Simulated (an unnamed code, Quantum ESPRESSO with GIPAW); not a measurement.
**KBF4: NMR parameters from first principles**

Wanted: NMR shieldings and quadrupolar couplings for each site of KBF4.

Program: Quantum ESPRESSO with GIPAW 8.0dev (patched build). Level of theory: DFT, PBEsol, plane-wave PAW (pslibrary 1.0.0 recipes), scalar-relativistic, GIPAW; a patched development version of the program. Results are calculated unless marked as measured.

### 1. Starting point

The structure is triclinic, space group P1 (No. 1). The conventional cell has a = 5.092 Å, b = 5.135 Å, c = 5.298 Å, α = 96.96°, β = 115.99°, γ = 114.15°. Nearest to K lie 8 F at 2.63 to 2.97 Å and 1 B at 3.01 Å. Nearest to F lie 1 B at 1.40 Å and 2 K at 2.67 to 2.97 Å. Nearest to F lie 1 B at 1.41 Å and 2 K at 2.64 to 2.92 Å. F has 1 B at 1.41 Å and 2 K at 2.63 to 2.68 Å nearest. F has 1 B at 1.40 Å and 2 K at 2.76 to 2.91 Å nearest. Nearest to B lie 4 F at 1.40 to 1.41 Å. Farther neighbours and most contacts between anions are not listed.

The cell is a computed entry of the Materials Project; it need not be the form that is stable at ambient conditions.

This structure had its atoms relaxed beforehand (DFT, PBEsol, plane-wave PAW, default files (PAW set soft_2), scalar-relativistic, the unnamed code), starting from the database entry, since shieldings follow bond lengths closely.

### 2. Ground state

GIPAW is a response on top of the ground state, so the wavefunctions come first. Their errors pass straight into the induced current, hence the tight threshold. No empty states are asked for: the response is solved without them. The mesh has a spacing of 0.41 Å⁻¹ at most. The PAW files were made with ld1.x from the pslibrary 1.0.0 recipes, with GIPAW reconstruction switched on (the recipe of F slightly mended, as the packaged one fails to give a sound file).

Input file run_scf.py:

```python
from ase import Atoms
from ase.calculators.espresso import Espresso, EspressoProfile

atoms = Atoms(
    ['K', 'F', 'F', 'F', 'F', 'B'],
    cell=[
        [5.09193400, 0.00000000, 0.00000000],
        [-2.10047300, 4.68536600, 0.00000000],
        [-2.32154400, -1.74427100, 4.43147600],
    ],
    scaled_positions=[
        [0.93866716, 0.50771114, 0.35655846],
        [0.32833391, 0.96136031, 0.25432790],
        [0.46617043, 0.88599629, 0.90509157],
        [0.82164350, 0.96072734, 0.39548189],
        [0.30402268, 0.51046525, 0.09536038],
        [0.47716232, 0.82774067, 0.16117880],
    ],
    pbc=True,
)
atoms.calc = Espresso(
    profile=EspressoProfile(command='mpirun -np 4 pw.x -nk 4', pseudo_dir='./'),
    pseudopotentials={
        'K': 'K.pbesol-spn-kjpaw_psl.1.0.0-gipaw.UPF',
        'F': 'F.pbesol-n-kjpaw_psl.1.0.0-gipaw.UPF',
        'B': 'B.pbesol-n-kjpaw_psl.1.0.0-gipaw.UPF',
    },
    input_data={
        'control': {'calculation': 'scf', 'prefix': 'x', 'outdir': './tmp/'},
        'system': {'ecutwfc': 55, 'ecutrho': 330, 'nbnd': 20},
        'electrons': {'conv_thr': 1.0e-10, 'mixing_beta': 0.7, 'electron_maxstep': 100},
    },
    kpts=(4, 4, 4),
    koffset=(1, 1, 1),
)
print('energy', atoms.get_potential_energy(), 'eV')
```

ASE writes espresso.pwi from it and starts pw.x, whose log goes to espresso.pwo.

Input file espresso.pwi:

```
&CONTROL
   calculation      = 'scf'
   outdir           = './tmp/'
   prefix           = 'x'
   pseudo_dir       = './'
/
&SYSTEM
   nbnd             = 20
   ecutwfc          = 55
   ecutrho          = 330
   ntyp             = 3
   nat              = 6
   ibrav            = 0
/
&ELECTRONS
   electron_maxstep = 100
   conv_thr         = 1e-10
   mixing_beta      = 0.7
/
&IONS
/
&CELL
/
&FCP
/
&RISM
/
ATOMIC_SPECIES
K 39.0983 K.pbesol-spn-kjpaw_psl.1.0.0-gipaw.UPF
F 18.998403163 F.pbesol-n-kjpaw_psl.1.0.0-gipaw.UPF
B 10.81 B.pbesol-n-kjpaw_psl.1.0.0-gipaw.UPF

K_POINTS automatic
4 4 4  1 1 1

CELL_PARAMETERS angstrom
5.09193400000000 0.00000000000000 0.00000000000000
-2.10047300000000 4.68536600000000 0.00000000000000
-2.32154400000000 -1.74427100000000 4.43147600000000

ATOMIC_POSITIONS angstrom
K 2.8854315319 1.7568779316 1.5800802581  
F -0.9378901850 4.0607081298 1.1270479850  
F -1.5885121267 2.5724919154 4.0108915703  
F 1.2476440267 3.8115316224 1.7525685040  
F 0.2544616280 2.2253821811 0.4225872353  
B 0.3168484363 3.5971284854 0.7142599839
```

The run is started by

```sh
python run_scf.py
```

What it wrote:

```text
Warning: card &CELL ignored
Warning: card &FCP ignored
Warning: card &RISM ignored

     bravais-lattice index     =            0
     lattice parameter (alat)  =       9.6224  a.u.
     unit-cell volume          =     713.4627 (a.u.)^3
     number of atoms/cell      =            6
     number of atomic types    =            3
     number of electrons       =        40.00
     number of Kohn-Sham states=           20
     kinetic-energy cutoff     =      55.0000  Ry
     charge density cutoff     =     330.0000  Ry
     scf convergence threshold =      1.0E-10
     mixing beta               =       0.7000
     number of iterations used =            8  plain     mixing
     Exchange-correlation= SLA-PW-PSX-PSC
                           (   1   4  10   8   0   0   0)
[...]
K                 9.00    39.09830     K ( 1.00)
     F                 7.00    18.99840     F ( 1.00)
     B                 3.00    10.81000     B ( 1.00)

     No symmetry found
[...]
number of k points=    32
[...]
Dense  grid:    72159 G-vectors     FFT dimensions: (  60,  60,  60)

     Smooth grid:    39277 G-vectors     FFT dimensions: (  45,  45,  48)

     Check: negative core charge=   -0.000003

     Initial potential from superposition of free atoms

     starting charge      39.9811, renormalised to      40.0000
     Starting wfcs are   28 randomized atomic wfcs

     Self-consistent Calculation

     iteration #  1     ecut=    55.00 Ry     beta= 0.70
     Davidson diagonalization with overlap
     ethr =  1.00E-02,  avg # of iterations =  2.0

     total energy              =    -358.13412231 Ry
     estimated scf accuracy    <       0.45159229 Ry

     iteration #  2     ecut=    55.00 Ry     beta= 0.70
     Davidson diagonalization with overlap
     ethr =  1.13E-03,  avg # of iterations =  3.0

     total energy              =    -358.27043986 Ry
     estimated scf accuracy    <       0.31041102 Ry

     iteration #  3     ecut=    55.00 Ry     beta= 0.70
     Davidson diagonalization with overlap
     ethr =  7.76E-04,  avg # of iterations =  2.0

     total energy              =    -358.32507976 Ry
     estimated scf accuracy    <       0.00328121 Ry

[...]
total energy              =    -358.32726297 Ry
[...]
iteration # 12     ecut=    55.00 Ry     beta= 0.70
     Davidson diagonalization with overlap
     ethr =  7.18E-12,  avg # of iterations =  2.0

     total energy              =    -358.32726297 Ry
     estimated scf accuracy    <          5.5E-10 Ry

     iteration # 13     ecut=    55.00 Ry     beta= 0.70
     Davidson diagonalization with overlap
     ethr =  1.38E-12,  avg # of iterations =  3.0

     End of self-consistent calculation
     [one-electron energies left out]

!    total energy              =    -358.32726297 Ry
     total all-electron energy =     -2049.568173 Ry
     estimated scf accuracy    <          1.5E-11 Ry

     The total energy is the sum of the following terms:
     one-electron contribution =    -188.93905118 Ry
     hartree contribution      =     112.98336245 Ry
     xc contribution           =     -52.05527306 Ry
     ewald contribution        =    -128.56234472 Ry
     one-center paw contrib.   =    -101.75395646 Ry

     convergence has been achieved in  13 iterations
[...]
JOB DONE.
```

Run time: 25 s. Hardware: 4 MPI ranks of AMD EPYC 7R43, shared host; peak memory 0.67 GiB.

It converged in 13 cycles to an estimated accuracy of 1e-11 Ry, on 32 irreducible k-points.

### 3. Shieldings

A uniform field breaks periodicity, so gipaw.x applies it as a wave of small q and takes the limit. It solves for the first-order states, builds the induced current and gets the field at each nucleus by Biot–Savart; the PAW spheres add what the smooth waves miss near the nuclei. pawproj makes the reconstruction use the PAW data sets' own projectors.

Input file nmr.in:

```
&inputgipaw
  job = 'nmr'
  prefix = 'x'
  tmp_dir = './tmp/'
  restart_mode = 'from_scratch'
  verbosity = 'low'
  q_gipaw = 0.01
  spline_ps = .true.
  conv_threshold = 1.0d-14
  use_nmr_macroscopic_shape = .false.
  pawproj(1) = .true.
  pawproj(2) = .true.
  pawproj(3) = .true.
/
```

The run is started by

```sh
mpirun -np 4 gipaw.x -in nmr.in > nmr.out
```

What it wrote:

```text
[banner, memory and clock lines left out]
[a note of our patched build left out]

     Parallelizing q-star over 1 images

     IMPORTANT: XC functional enforced from input :
     Exchange-correlation= PBESOL
                           (   1   4  10   8   0   0   0)
     Any further DFT definition will be discarded
     Please, verify this is what you really want

     Check: negative core charge=   -0.000003
[...]
projs nearly linearly dependent: l=0  n1,n2= 1, 2  s=  0.99583929
[...]
alpha_pv=     50.4815 eV

     spline_ps is .false., expect some extrapolation errors

     q-space interpolation up to    66.00 Rydberg

     GIPAW job: nmr
     NMR macroscopic correction: no
[...]
Computing the magnetic susceptibility     isolve=0    ethr=  0.1000E-13
     Starting from scratch
     k-point #    1 of    32      pool #  1    cpu time:       1.8
[...]
End of magnetic susceptibility calculation

     f-sum rule (1st term):
           -35.2645         -0.0010         -0.0000
            -0.0010        -35.2664         -0.0005
             0.0000         -0.0005        -35.2650

     f-sum rule (2nd term):
            -1.5539          0.0010          0.0000
             0.0010         -1.5520          0.0005
             0.0000          0.0006         -1.5534

     f-sum rule (should be   -36.8071):
           -36.8184          0.0000          0.0000
             0.0000        -36.8184          0.0000
             0.0000          0.0000        -36.8184

[... susceptibilities left out ...]
     Contributions to the NMR chemical shifts: -------------------------------

     Macroscopic shape contribution in ppm:                    0.00
             0.0000          0.0000          0.0000
             0.0000          0.0000          0.0000
             0.0000          0.0000          0.0000

     Core contribution in ppm:

     Atom  1  K   pos: (  0.566667  0.345032  0.310310)  core sigma:        1192.38
     Atom  2  F   pos: ( -0.184191  0.797479  0.221340)  core sigma:         305.83
     Atom  3  F   pos: ( -0.311966  0.505209  0.787695)  core sigma:         305.83
     Atom  4  F   pos: (  0.245024  0.748543  0.344185)  core sigma:         305.83
     Atom  5  F   pos: (  0.049973  0.437041  0.082991)  core sigma:         305.83
     Atom  6  B   pos: (  0.062226  0.706437  0.140273)  core sigma:         164.77

     Bare contribution in ppm:

     Atom  1  K   pos: (  0.566667  0.345032  0.310310)  bare sigma:         126.46
[...]
Atom  2  F   pos: ( -0.184191  0.797479  0.221340)  bare sigma:          93.99
[...]
Atom  3  F   pos: ( -0.311966  0.505209  0.787695)  bare sigma:          94.19
[...]
Atom  4  F   pos: (  0.245024  0.748543  0.344185)  bare sigma:          92.64
[...]
Atom  5  F   pos: (  0.049973  0.437041  0.082991)  bare sigma:          95.20
[...]
Atom  6  B   pos: (  0.062226  0.706437  0.140273)  bare sigma:         -44.89
[...]
Diamagnetic contribution in ppm:

     Atom  1  K   pos: (  0.566667  0.345032  0.310310)  dia sigma:          -3.50
[...]
Atom  2  F   pos: ( -0.184191  0.797479  0.221340)  dia sigma:          43.33
[...]
Atom  3  F   pos: ( -0.311966  0.505209  0.787695)  dia sigma:          43.36
[...]
Atom  4  F   pos: (  0.245024  0.748543  0.344185)  dia sigma:          43.36
[...]
Atom  5  F   pos: (  0.049973  0.437041  0.082991)  dia sigma:          43.31
[...]
Atom  6  B   pos: (  0.062226  0.706437  0.140273)  dia sigma:           2.93
[...]
Paramagnetic contribution in ppm:

     Atom  1  K   pos: (  0.566667  0.345032  0.310310)  para sigma:        -193.02
[...]
Atom  2  F   pos: ( -0.184191  0.797479  0.221340)  para sigma:         158.48
[...]
Atom  3  F   pos: ( -0.311966  0.505209  0.787695)  para sigma:         159.25
[...]
Atom  4  F   pos: (  0.245024  0.748543  0.344185)  para sigma:         152.13
[...]
Atom  5  F   pos: (  0.049973  0.437041  0.082991)  para sigma:         164.23
[...]
Atom  6  B   pos: (  0.062226  0.706437  0.140273)  para sigma:         -30.75
[...]
Paramagnetic US occ-occ contribution in ppm:

     Atom  1  K   pos: (  0.566667  0.345032  0.310310)  para_oo sigma:          -0.86
[...]
Atom  2  F   pos: ( -0.184191  0.797479  0.221340)  para_oo sigma:          -0.66
[...]
Atom  3  F   pos: ( -0.311966  0.505209  0.787695)  para_oo sigma:          -0.59
[...]
Atom  4  F   pos: (  0.245024  0.748543  0.344185)  para_oo sigma:          -0.59
[...]
Atom  5  F   pos: (  0.049973  0.437041  0.082991)  para_oo sigma:          -0.64
[...]
Atom  6  B   pos: (  0.062226  0.706437  0.140273)  para_oo sigma:          -0.19
[...]
Paramagnetic US L_R Q_R contribution in ppm:

     Atom  1  K   pos: (  0.566667  0.345032  0.310310)  para_lq sigma:         103.47
[...]
Atom  2  F   pos: ( -0.184191  0.797479  0.221340)  para_lq sigma:        -298.45
[...]
Atom  3  F   pos: ( -0.311966  0.505209  0.787695)  para_lq sigma:        -298.38
[...]
Atom  4  F   pos: (  0.245024  0.748543  0.344185)  para_lq sigma:        -298.07
[...]
Atom  5  F   pos: (  0.049973  0.437041  0.082991)  para_lq sigma:        -298.68
[...]
Atom  6  B   pos: (  0.062226  0.706437  0.140273)  para_lq sigma:          -4.92
[...]
Total NMR chemical shifts in ppm: ---------------------------------------
     (adopting the Simpson convention for anisotropy and asymmetry)-----------

     Atom  1  K   pos: (  0.566667  0.345032  0.310310)  Total sigma:        1224.93
          1220.1239          0.5235          1.2558
             0.9585       1240.7357          4.8896
             0.5939          5.4505       1213.9408

     K       1    anisotropy:     25.20    eta:    0.4330
[...]
Atom  2  F   pos: ( -0.184191  0.797479  0.221340)  Total sigma:         302.52
           328.9472         -4.5255        -11.2782
            -4.1095        292.6599          2.3598
           -11.2252          3.3207        285.9433

     F       2    anisotropy:     44.69    eta:    0.3196
[...]
Atom  3  F   pos: ( -0.311966  0.505209  0.787695)  Total sigma:         303.65
           281.1294          7.7815         -8.4055
             8.3480        291.1485        -11.3115
           -11.7741        -16.7986        338.6778

     F       3    anisotropy:     61.65    eta:    0.3184
[...]
Atom  4  F   pos: (  0.245024  0.748543  0.344185)  Total sigma:         295.31
           298.7177         -5.6167         23.3495
            -7.3498        291.9112          1.4083
            22.4920          2.0477        295.2967

     F       4    anisotropy:     37.71    eta:    0.8261
[...]
Atom  5  F   pos: (  0.049973  0.437041  0.082991)  Total sigma:         309.25
           295.9348          3.0810         -0.2401
             4.4099        335.8615          5.6703
             1.6880          8.5205        295.9407

     F       5    anisotropy:     42.28    eta:    0.0312
[...]
Atom  6  B   pos: (  0.062226  0.706437  0.140273)  Total sigma:          86.94
            87.2129         -0.2131         -0.5954
            -0.1034         87.7837          0.0916
            -0.8295         -0.0966         85.8285

     B       6    anisotropy:     -2.12    eta:    0.2802
[...]
```

The job ended after 5.4 min (4 MPI ranks; peak memory 0.41 GiB).

The f-sum rule is met to 0.011 of 36.8 (0.03 %). Converged shieldings require that this miss be small, but a small miss does not prove them.

From the symmetric part of each tensor, with principal values σ11 ≤ σ22 ≤ σ33: σ_iso is their mean, the span is σ33 − σ11 and the skew 3(σ_iso − σ22)/span. (gipaw.x prints an anisotropy in another convention.)

```
site  atom no.  atoms in cell  σ_iso (ppm)  span (ppm)   skew
   K         1              1       1224.9        28.8   0.50
F(1)         2              1        302.5        49.5   0.61
F(2)         3              1        303.7        68.2   0.62
F(3)         4              1        295.3        48.1   0.14
F(4)         5              1        309.2        42.7   0.96
   B         6              1         86.9         2.3  -0.66
```

The macroscopic shape term is switched off. For a spherical sample the valence susceptibility of this run would add about 6 ppm to every site, a rough estimate, since the susceptibility converges slowly and lacks part of the PAW terms. Differences within the crystal don't depend on it, but shieldings of different compounds can't be compared to better than a few ppm without it.

In this run the largest span is that of F(2) (site symmetry 1), with principal values 276.6, 289.6 and 344.8 ppm.

(Part 1 of 2 ends here.)

[Banner, clock, file and message-heading lines were taken out of the pw.x and gipaw.x logs.]

[Logs are printed without paths, hosts, clocks, repeated set-up lines and the standing remarks that a program may print on its own settings, such as how far it seeks lower states.]

[Hosts, paths, dates, database ids (printed as entryN), source tags and the programs' standing remarks are cut or masked in the printed files.]

[Where no reference line passes its bar on scatter, no shift is given, so a measured shift of this compound may stand uncompared.]
